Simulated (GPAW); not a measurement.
## Ga2O3 (C2/m): G0W0 with GPAW, start to end

Aim: the G0W0 gap of Ga2O3 (C2/m) on PBE, step by step.

Main program and level: GPAW 26.7.0; PBE and many-body steps on it, plane waves.

**Experimental background.**

- Gap 4.91 eV: direct optical gap from Tauc plot, O2-annealed; optical transmittance, Tauc extrapolation; film (RF-sputtered polycrystalline film, 120 nm, annealed at 800 C for 40 min in O2) on 4H-SiC (“Influence of Annealing Atmosphere on the Characteristics of Ga2O3/4H-SiC n-n Heterojunction Diodes”, 2020, pmc:7013600).

- Gap 4.88 eV: optical direct gap from Tauc plot; optical transmission, Tauc plot; film (as-deposited 50 nm PLD film, (-201) oriented) on c-plane sapphire (“beta-phase (AlxGa1-x)2O3 thin film with Al composition more than 70%”, 2020, arxiv:2005.05799).

- Gap 4.5 eV: optical absorption edge from ellipsometry; spectroscopic ellipsometry; film (oxidised 75 nm GaSe layer, annealed at 800 C in oxygen) on Al2O3 (“Thin Ga2O3 Layers by Thermal Oxidation of van der Waals GaSe Nanostructures for Ultraviolet Photon Sensing”, 2024, pmc:11320379).

- Gap 5.04 eV: direct optical gap from Tauc plot; UV-vis transmittance; 300 K; film (two-step MBE film, (-201) oriented) on c-sapphire (“Structural and surface characterizations of 2D β-In2Se3/3D β-Ga2O3 heterostructures grown on c-Sapphire substrates by molecular beam epitaxy”, 2024, pmc:10907755).

- Gap 5.01 eV: direct optical gap from Tauc plot, film annealed at 700 C; UV-Vis transmission and reflection, Tauc plot; film (80 nm PE-ALD film on sapphire, annealed in O2 at 700 C for 15 min) on sapphire (“Investigation of Ga2O3-Based Deep Ultraviolet Photodetectors Using Plasma-Enhanced Atomic Layer Deposition System”, 2020, pmc:7662978).

This is a selection; 6 further reports are not listed.

## (1) The starting structure

It takes space group C2/m (No. 12, monoclinic). The conventional cell has a = 12.214 Å, b = 3.037 Å, c = 5.798 Å, α = 90.00°, β = 103.83°, γ = 90.00°. Nearest to Ga lie 4 O at 1.83 to 1.86 Å. Nearest to Ga lie 6 O at 1.94 to 2.07 Å. Nearest to O lie 3 Ga at 1.83 to 1.94 Å. Nearest to O lie 4 Ga at 1.86 to 2.07 Å. O has 3 Ga at 1.83 to 1.94 Å nearest. Farther neighbours and most contacts between anions are not listed.

The cell and positions come from the Crystallography Open Database and are kept as given unless a step says otherwise.

## (2) Ground state

This step: GPAW 26.7.0; DFT, PBE, plane waves, PAW.

The ground-state density comes first.

Input file run.py:

```python
import json
import numpy as np
from gpaw.mpi import world
from ase import Atoms
from gpaw import GPAW, PW, FermiDirac

atoms = Atoms(['Ga', 'Ga', 'Ga', 'Ga', 'O', 'O', 'O', 'O', 'O', 'O'],
    cell=[[6.1070000000, -1.5185500000, 0.0000000000],
      [6.1070000000, 1.5185500000, 0.0000000000],
      [-1.3859888959, 0.0000000000, 5.6300087380]],
    scaled_positions=[[0.0905000000, 0.0905000000, 0.7946000000],
      [0.9095000000, 0.9095000000, 0.2054000000],
      [0.6586600000, 0.6586600000, 0.3140200000],
      [0.3413400000, 0.3413400000, 0.6859800000],
      [0.1645000000, 0.1645000000, 0.1098000000],
      [0.8355000000, 0.8355000000, 0.8902000000],
      [0.1733000000, 0.1733000000, 0.5632000000],
      [0.8267000000, 0.8267000000, 0.4368000000],
      [0.4959000000, 0.4959000000, 0.2566000000],
      [0.5041000000, 0.5041000000, 0.7434000000]],
    pbc=(True, True, True))
calc = GPAW(mode=PW(600),
    xc='PBE',
    kpts={'size': (8, 8, 4), 'gamma': True},
    occupations=FermiDirac(0.001),
    nbands=-11,
    convergence={'density': 1e-6, 'bands': -3},
    maxiter=100,
    txt='gs.txt')
atoms.calc = calc
res = {'energy': atoms.get_potential_energy()}
kpts = calc.get_ibz_k_points()
res['kpts'] = kpts
res['eigenvalues'] = [calc.get_eigenvalues(kpt=k) for k in range(len(kpts))]
res['n_electrons'] = calc.get_number_of_electrons()
calc.write('gs.gpw')

if world.rank == 0:
    with open('result.json', 'w') as f:
        json.dump(res, f, default=lambda x: x.tolist())
```

On the command line:

```
$ mpirun -n 8 gpaw python run.py
```

The program printed:

```text
__  _  _
 | _ |_)|_||  |
 |__||  | ||/\| - 26.7.0

Input parameters:
  mode=PW(ecut=600.0),
  convergence={'density': 1e-06, 'bands': -3},
  kpts=MonkhorstPack(size=(8, 8, 4), gamma=True),
  maxiter=100,
  nbands=-11,
  occupations=Occupations(name='fermi-dirac', width=0.001, fixmagmom=False),
  xc=XC(name='PBE')
  [... matrices ...]
Diagonalizing LCAO Hamiltonian
Converting LCAO to pw mode

                             O
       Ga          O
               Ga
          O                   O
                         Ga
                     O           Ga
           O

Atoms  # Å, Bohr magnetons
|   | symbol |         x |         y |        z |    initial magnetic moments |
| 0 |     Ga |  0.004060 | -0.000000 | 4.473605 | ( 0.0000,  0.0000,  0.0000) |
| 1 |     Ga | 10.823951 |  0.000000 | 1.156404 | ( 0.0000,  0.0000,  0.0000) |
| 2 |     Ga |  7.609645 |  0.000000 | 1.767935 | ( 0.0000,  0.0000,  0.0000) |
| 3 |     Ga |  3.218366 | -0.000000 | 3.862073 | ( 0.0000,  0.0000,  0.0000) |
| 4 |      O |  1.857021 | -0.000000 | 0.618175 | ( 0.0000,  0.0000,  0.0000) |
| 5 |      O |  8.970990 | -0.000000 | 5.011834 | ( 0.0000,  0.0000,  0.0000) |
| 6 |      O |  1.336097 | -0.000000 | 3.170821 | ( 0.0000,  0.0000,  0.0000) |
| 7 |      O |  9.491914 |  0.000000 | 2.459188 | ( 0.0000,  0.0000,  0.0000) |
| 8 |      O |  5.701278 | -0.000000 | 1.444660 | ( 0.0000,  0.0000,  0.0000) |
| 9 |      O |  5.126733 |  0.000000 | 4.185348 | ( 0.0000,  0.0000,  0.0000) |

Unit cell  # Å
| periodic |         x |         y |        z |  lengths |     angles |
|      yes |  6.107000 | -1.518550 | 0.000000 | 6.292968 | 103.413542 |
|      yes |  6.107000 |  1.518550 | 0.000000 | 6.292968 | 103.413542 |
|      yes | -1.385989 |  0.000000 | 5.630009 | 5.798100 |  27.927628 |

Number of symmetries: 4
Symmetry operations  # r_c * U_cc + t_c -> r_c
|   | kind |            matrix            |
| 0 |  E   |  1, 0, 0,  0, 1, 0,  0, 0, 1 |
| 1 |  σ   |  0, 1, 0,  1, 0, 0,  0, 0, 1 |
| 2 |  C2  |  0,-1, 0, -1, 0, 0,  0, 0,-1 |
| 3 |  i   | -1, 0, 0,  0,-1, 0,  0, 0,-1 |

BZ-sampling:
  Number of BZ points: 256
  Number of IBZ points: 78

  Monkhorst-Pack size: [8, 8, 4]
  Monkhorst-Pack shift: [0.0625, 0.0625, 0.125]

K-points  # in reciprocal-cell coordinates
|     |                                coordinates |     weight |
|   0 | (  0.00000000,   0.00000000,   0.00000000) | 0.00390625 |
|   1 | (  0.00000000,   0.00000000,   0.25000000) | 0.00781250 |
|   2 | (  0.00000000,   0.00000000,   0.50000000) | 0.00390625 |
|   3 | (  0.12500000,  -0.12500000,   0.00000000) | 0.00781250 |
|   4 | (  0.12500000,  -0.12500000,   0.25000000) | 0.01562500 |
|   5 | (  0.12500000,  -0.12500000,   0.50000000) | 0.00781250 |
|   6 | (  0.12500000,   0.00000000,  -0.25000000) | 0.01562500 |
|   7 | (  0.12500000,   0.00000000,   0.00000000) | 0.01562500 |
|   8 | (  0.12500000,   0.00000000,   0.25000000) | 0.01562500 |
|   9 | (  0.12500000,   0.00000000,   0.50000000) | 0.01562500 |
| ... |                                            |            |
|  77 | (  0.50000000,   0.50000000,   0.50000000) | 0.00390625 |

Plane wave coefficients: 3518
Cutoff: 600.0 eV

Spin-components: 1 (collinear spins)
Bands:           35
Projectors:      50
Spin-degeneracy: 2
Datatype:        complex128

  Storage: CPU
  Wave functions: 151_089_120 bytes (18_886_140 per core)
  Projectors: 125_188_128 bytes (15_648_516 per core)
  [... matrices ...]
Parallelization:
  kpt:    8
  domain: 1
  band:   1

Density:
  Valence electrons: 48.0
  Components: 1
  Grid points: [36 36 35]
  Charge: 0.0  # |e|

Potential:
  Grid points: [36 36 35]

species:
  Ga:
    name:    Gallium
    Z:       31.0
    valence: 3
    core:    28
    charge:  0.0  # [|e|]
    compensation charges:
      type: gauss
      rc: 0.37  # [Å]
      lmax: 2
    cutoffs:
      filter: 2.06  # [Å]
      core: 4.17  # [Å]
    projectors
    | kind |    occ | energy [eV] | rcut [Å] |
    |   4s |  2.000 |      -8.945 |    1.164 |
    |   4p |  1.000 |      -2.580 |    1.164 |
    |    s |        |      18.266 |    1.164 |
    |    p |        |      24.631 |    1.164 |
    |    d |        |       0.000 |    1.164 |

    Using partial waves for Ga as LCAO basis

  O:
    name:    Oxygen
    Z:       8.0
    valence: 6
    core:    2
    charge:  0.0  # [|e|]
    compensation charges:
      type: gauss
      rc: 0.21  # [Å]
      lmax: 2
    cutoffs:
      filter: 1.17  # [Å]
      core: 0.83  # [Å]
    projectors
    | kind |    occ | energy [eV] | rcut [Å] |
    |   2s |  2.000 |     -23.961 |    0.688 |
    |   2p |  4.000 |      -9.029 |    0.598 |
    |    s |        |       3.251 |    0.688 |
    |    p |        |      18.182 |    0.598 |
    |    d |        |       0.000 |    0.619 |

    Using partial waves for O as LCAO basis

Reference energy: -223783.799923  # eV

eigensolver:
  PPCG
  Converge bands: -3
  niter=2

density mixing:
  MSR1-Mixer
  Pratt-step length: 0.05
  Maximum mixing coefficient: 0.75
  Old densities: 10
  SVD Regularization: 0.005
  Good broyden scale: 1.0
  Trust region scale: 1.0
  Backstep threshold: 4.0
  History deletion threshold: 6.0
  Fourier metric: weight=20.0, sigma=0.015

occupation numbers:
  Fermi-Dirac:
    width: 0.0010  # eV

poisson solver:
  ecut: 4800.0  # eV

xc functional:
  name: PBE with 2 nearest neighbor stencil

Initialization done in: 3.390 s

convergence criteria:
- Maximum integral of absolute [dens]ity change: 1e-06 electrons / valence electron
- Maximum [total energy] change in last 3 cyles: 0.0005 eV / valence electron
- Maximum integral of absolute [eigenst]ate change: 4e-08 eV^2 / valence electron
maximum number of iterations: 100

SCF iterations
|iter     |     time |      energy | eigst |  dens |
|iter:   1|  |  -68.529567 | +0.29 |       |
|iter:   2|  |  -66.248964 | -1.07 | -0.67 |
|iter:   3|  |  -59.875443 | -0.35 | -0.73 |
|iter:   4|  |  -59.874605 | -2.05 | -1.33 |
|iter:   5|  |  -59.882050c| -2.52 | -1.61 |
|iter:   6|  |  -59.881002c| -3.29 | -2.47 |
|iter:   7|  |  -59.881169c| -4.55 | -2.87 |
|iter:   8|  |  -59.881198c| -4.94 | -3.32 |
|iter:   9|  |  -59.881199c| -5.04 | -4.18 |
|iter:  10|  |  -59.881199c| -5.49 | -4.48 |
|iter:  11|  |  -59.881199c| -6.21 | -4.89 |
|iter:  12|  |  -59.881199c| -6.78 | -5.53 |
|iter:  13|  |  -59.881199c| -6.95 | -6.19c|
|iter:  14|  |  -59.881199c| -7.42c| -6.79c|

Converged in 14 steps
SCF loop duration: 39.121 s (2.794 s/step)
Energy contributions relative to reference atoms: (reference = -223783.799923)
  [... matrices ...]
Energy contributions:
  Kinetic:         153.493002
  Coulomb:        -135.365314
  Zero:              1.370137
  External:          0.000000
  Xc:              -79.379024
  Entropy:          -0.000000
  Spinorbit:         0.000000
  ----------------------------
  Free energy:     -59.881199
  Extrapolated:    -59.881199

dipole moment: (-0.000310, -0.000000, -0.000161)  # |e|*Ang

Fermi level: 5.063
Eigenvalues  # (at kpt = [0.000, 0.000, 0.000])
| band index |      eig [eV] | occ [0-2] |
|          0 |       -13.895 |     2.000 |
|        ... |               |           |
|         16 |         3.269 |     2.000 |
|         17 |         3.409 |     2.000 |
|         18 |         3.987 |     2.000 |
|         19 |         4.232 |     2.000 |
|         20 |         4.304 |     2.000 |
|         21 |         4.532 |     2.000 |
|         22 |         4.721 |     2.000 |
|         23 |         4.994 |     2.000 |
|         24 |         7.453 |     0.000 |
[...]
|         28 |        12.828 |     0.000 |
|         29 |        13.790 |     0.000 |
|         30 |        14.452 |     0.000 |
|         31 |        14.508 |     0.000 |
|        ... |               |           |
|         34 |        17.935 |     0.000 |

Gap: 2.430 eV
Transition (v -> c):
  (s=0, k=74, n=23, [0.50, 0.38, 0.50]) -> (s=0, k=0, n=24, [0.00, 0.00, 0.00])
Direct/indirect transitions are different
Direct gap: 2.460 eV
Transition at: (s=0, k=0, n=23, [0.00, 0.00, 0.00])
# Writing to gs.gpw (mode='')
  [... matrices ...]
```

It took 44 s on 8 MPI ranks of Arm Neoverse V2, shared host; peak memory 2.1 GiB.

Numbers from this step:

```
total energy               : -59.8812 eV
gap                        : 2.430 eV
k of the valence top       : 0.5, 0.375, 0.5
k of the conduction bottom : 0, 0, 0
least direct gap           : 2.460 eV
```

The gap is indirect, with the least direct gap 0.03 eV higher.

## (3) Bands along the symmetry lines

The cheap functional maps the bands first; the places of the edges decide which points the dearer methods must see.

Input file run.py:

```python
import json
import numpy as np
from gpaw.mpi import world
from gpaw import GPAW

path = [[0.000000, 0.000000, 0.000000],
    [-0.033299, 0.033299, 0.000000],
    [-0.066599, 0.066599, 0.000000],
    [-0.099898, 0.099898, 0.000000],
    [-0.133197, 0.133197, 0.000000],
    [-0.166496, 0.166496, 0.000000],
    [-0.199796, 0.199796, 0.000000],
    [-0.233095, 0.233095, 0.000000],
    [-0.266394, 0.266394, 0.000000],
    [-0.733606, -0.266394, 0.000000],
    [-0.704405, -0.295595, 0.000000],
    [-0.675204, -0.324796, 0.000000],
    [-0.646003, -0.353996, 0.000000],
    [-0.616803, -0.383197, 0.000000],
    [-0.587602, -0.412398, 0.000000],
    [-0.558401, -0.441599, 0.000000],
    [-0.529201, -0.470799, 0.000000],
    [-0.500000, -0.500000, 0.000000],
    [-0.437500, -0.437500, 0.000000],
    [-0.375000, -0.375000, 0.000000],
    [-0.312500, -0.312500, 0.000000],
    [-0.250000, -0.250000, 0.000000],
    [-0.187500, -0.187500, 0.000000],
    [-0.125000, -0.125000, 0.000000],
    [-0.062500, -0.062500, 0.000000],
    [0.000000, 0.000000, 0.000000],
    [-0.062500, -0.062500, 0.062500],
    [-0.125000, -0.125000, 0.125000],
    [-0.187500, -0.187500, 0.187500],
    [-0.250000, -0.250000, 0.250000],
    [-0.312500, -0.312500, 0.312500],
    [-0.375000, -0.375000, 0.375000],
    [-0.437500, -0.437500, 0.437500],
    [-0.500000, -0.500000, 0.500000],
    [-0.530233, -0.469767, 0.500000],
    [-0.560465, -0.439535, 0.500000],
    [-0.590698, -0.409302, 0.500000],
    [-0.620931, -0.379069, 0.500000],
    [-0.651163, -0.348837, 0.500000],
    [-0.681396, -0.318604, 0.500000],
    [-0.711628, -0.288372, 0.500000],
    [-0.741861, -0.258139, 0.500000],
    [-0.258139, 0.258139, 0.500000],
    [-0.225872, 0.225872, 0.500000],
    [-0.193604, 0.193604, 0.500000],
    [-0.161337, 0.161337, 0.500000],
    [-0.129069, 0.129069, 0.500000],
    [-0.096802, 0.096802, 0.500000],
    [-0.064535, 0.064535, 0.500000],
    [-0.032267, 0.032267, 0.500000],
    [0.000000, 0.000000, 0.500000],
    [0.000000, 0.000000, 0.437500],
    [0.000000, 0.000000, 0.375000],
    [0.000000, 0.000000, 0.312500],
    [0.000000, 0.000000, 0.250000],
    [0.000000, 0.000000, 0.187500],
    [0.000000, 0.000000, 0.125000],
    [0.000000, 0.000000, 0.062500],
    [0.000000, 0.000000, 0.000000],
    [-0.500000, 0.000000, 0.500000],
    [-0.437500, 0.000000, 0.437500],
    [-0.375000, 0.000000, 0.375000],
    [-0.312500, 0.000000, 0.312500],
    [-0.250000, 0.000000, 0.250000],
    [-0.187500, 0.000000, 0.187500],
    [-0.125000, 0.000000, 0.125000],
    [-0.062500, 0.000000, 0.062500],
    [0.000000, 0.000000, 0.000000],
    [-0.062500, 0.000000, 0.000000],
    [-0.125000, 0.000000, 0.000000],
    [-0.187500, 0.000000, 0.000000],
    [-0.250000, 0.000000, 0.000000],
    [-0.312500, 0.000000, 0.000000],
    [-0.375000, 0.000000, 0.000000],
    [-0.437500, 0.000000, 0.000000],
    [-0.500000, 0.000000, 0.000000]]
calc = GPAW('gs.gpw').fixed_density(kpts=path,
    symmetry='off',
    nbands=34,
    convergence={'bands': 30},
    txt='bands.txt')
res = {}
kpts = calc.get_ibz_k_points()
res['kpts'] = kpts
res['eigenvalues'] = [calc.get_eigenvalues(kpt=k) for k in range(len(kpts))]
res['n_electrons'] = calc.get_number_of_electrons()

if world.rank == 0:
    with open('result.json', 'w') as f:
        json.dump(res, f, default=lambda x: x.tolist())
```

On the command line:

```
$ mpirun -n 8 gpaw python run.py
```

The program printed:

```text
Diagonalizing LCAO Hamiltonian
Converting LCAO to pw mode
convergence criteria:
- Maximum integral of absolute [eigenst]ate change: 4e-08 eV^2 / valence electron
maximum number of iterations: 100

SCF iterations
|iter     |     time |      energy | eigst |  dens |
|iter:   1|  |             | +0.30 |       |
|iter:   2|  |             | -1.36 |       |
|iter:   3|  |             | -2.42 |       |
[...]
|iter:  10|  |             | -6.73 |       |
|iter:  11|  |             | -7.27 |       |
|iter:  12|  |             | -7.70c|       |
SCF steps: 12
  __  _  _
 | _ |_)|_||  |
 |__||  | ||/\| - 26.7.0

Input parameters:
  mode=PW(ecut=600.0),
  convergence={'bands': 30},
  gpts=array([36, 36, 35]),
  kpts=KPoints(kpts=array([[ 0.      ,  0.      ,  0.      ],
         [-0.033299,  0.033299,  0.      ],
         [-0.066599,  0.066599,  0.      ],
         [-0.099898,  0.099898,  0.      ],
[...]
[-0.5     , -0.5     ,  0.      ],
         [-0.4375  , -0.4375  ,  0.      ],
         [-0.375   , -0.375   ,  0.      ],
[...]
[ 0.      ,  0.      ,  0.      ],
[...]
[-0.064535,  0.064535,  0.5     ],
         [-0.032267,  0.032267,  0.5     ],
         [ 0.      ,  0.      ,  0.5     ],
         [ 0.      ,  0.      ,  0.4375  ],
[...]
[ 0.      ,  0.      ,  0.      ],
[...]
[ 0.      ,  0.      ,  0.      ],
[...]
[-0.375   ,  0.      ,  0.      ],
         [-0.4375  ,  0.      ,  0.      ],
         [-0.5     ,  0.      ,  0.      ]])),
  maxiter=100,
  nbands=34,
  occupations=Occupations(name='fermi-dirac', width=0.001, fixmagmom=False),
  parallel={},
  symmetry=Symmetry(point_group=False, time_reversal=False),
  xc=XC(name='PBE')
  [... matrices ...]
timing:  # [seconds]
  Total: 0.028  # ━━━━━━━━━━━━━━━━━━━━━━━━━━━━━━━━━━━━━━━━━━━━━━━━━━━━━━━━━━━
```

Run time: 36 s. Hardware: 8 MPI ranks; peak memory 2.2 GiB; 4.8 min of CPU time.

This step gave:

| Property | Result |
| --- | --- |
| gap | 2.423 eV |
| k of the valence top | -0.5302, -0.4698, 0.5 |
| k of the conduction bottom | 0, 0, 0 |
| least direct gap | 2.460 eV |

The gap is 2.423 eV, −0.008 eV from the run before at this level.

The electronic bands at the labelled points (eV, zero at the top of the highest filled band):

```
     point  band 21  band 22  band 23  band 24  band 25  band 26  band 27  band 28
         Γ    -0.73    -0.50    -0.31    -0.04     2.42     5.74     6.76     6.78
   halfway    -1.15    -0.73    -0.66    -0.07     4.92     6.38     7.06     7.94
         C    -0.95    -0.82    -0.54    -0.14     5.79     6.49     7.00     7.15
jump to C2    -0.95    -0.82    -0.54    -0.14     5.79     6.49     7.00     7.15
   halfway    -0.92    -0.65    -0.48    -0.12     5.41     5.49     6.74     7.43
        Y2    -0.79    -0.77    -0.45    -0.18     4.60     4.85     5.85     6.62
   halfway    -0.80    -0.75    -0.59    -0.10     3.29     5.55     6.31     6.74
         Γ    -0.73    -0.50    -0.31    -0.04     2.42     5.74     6.76     6.78
   halfway    -0.78    -0.72    -0.54    -0.09     3.65     5.72     6.51     6.84
        M2    -0.73    -0.72    -0.61    -0.01     5.22     5.37     6.29     6.56
   halfway    -0.93    -0.91    -0.73    -0.14     6.36     6.42     7.19     7.48
         D    -1.18    -0.92    -0.90    -0.67     6.95     7.02     7.72     8.12
jump to D2    -1.18    -0.92    -0.90    -0.67     6.95     7.02     7.72     8.12
   halfway    -1.20    -0.87    -0.45    -0.41     5.90     6.05     7.96     8.18
         A    -0.69    -0.65    -0.61    -0.33     4.81     4.95     6.77     7.24
   halfway    -0.71    -0.67    -0.48    -0.29     3.36     5.92     6.53     6.97
         Γ    -0.73    -0.50    -0.31    -0.04     2.42     5.74     6.76     6.78
jump to L2    -1.14    -1.08    -0.78    -0.68     6.92     6.96     7.89     8.09
   halfway    -1.12    -0.86    -0.46    -0.31     5.18     6.55     7.38     8.03
         Γ    -0.73    -0.50    -0.31    -0.04     2.42     5.74     6.76     6.78
   halfway    -1.14    -0.77    -0.55    -0.07     4.77     6.34     6.97     8.04
        V2    -0.86    -0.77    -0.53    -0.15     5.66     6.56     7.28     7.51
```

(Continued in part 2 of 2.)

[Paths, hosts, dates, memory and timing lines, banners, echoed tables and standing remarks are left out of the program output.]

[Logs are printed without paths, hosts, clocks, repeated set-up lines and the standing remarks that a program may print on its own settings, such as how far it seeks lower states.]

[Runs of the session that timed out or met a known fault of the program may be left out.]

[Hosts, paths, dates, database ids (printed as entryN), source tags and the programs' standing remarks are cut or masked in the printed files.]
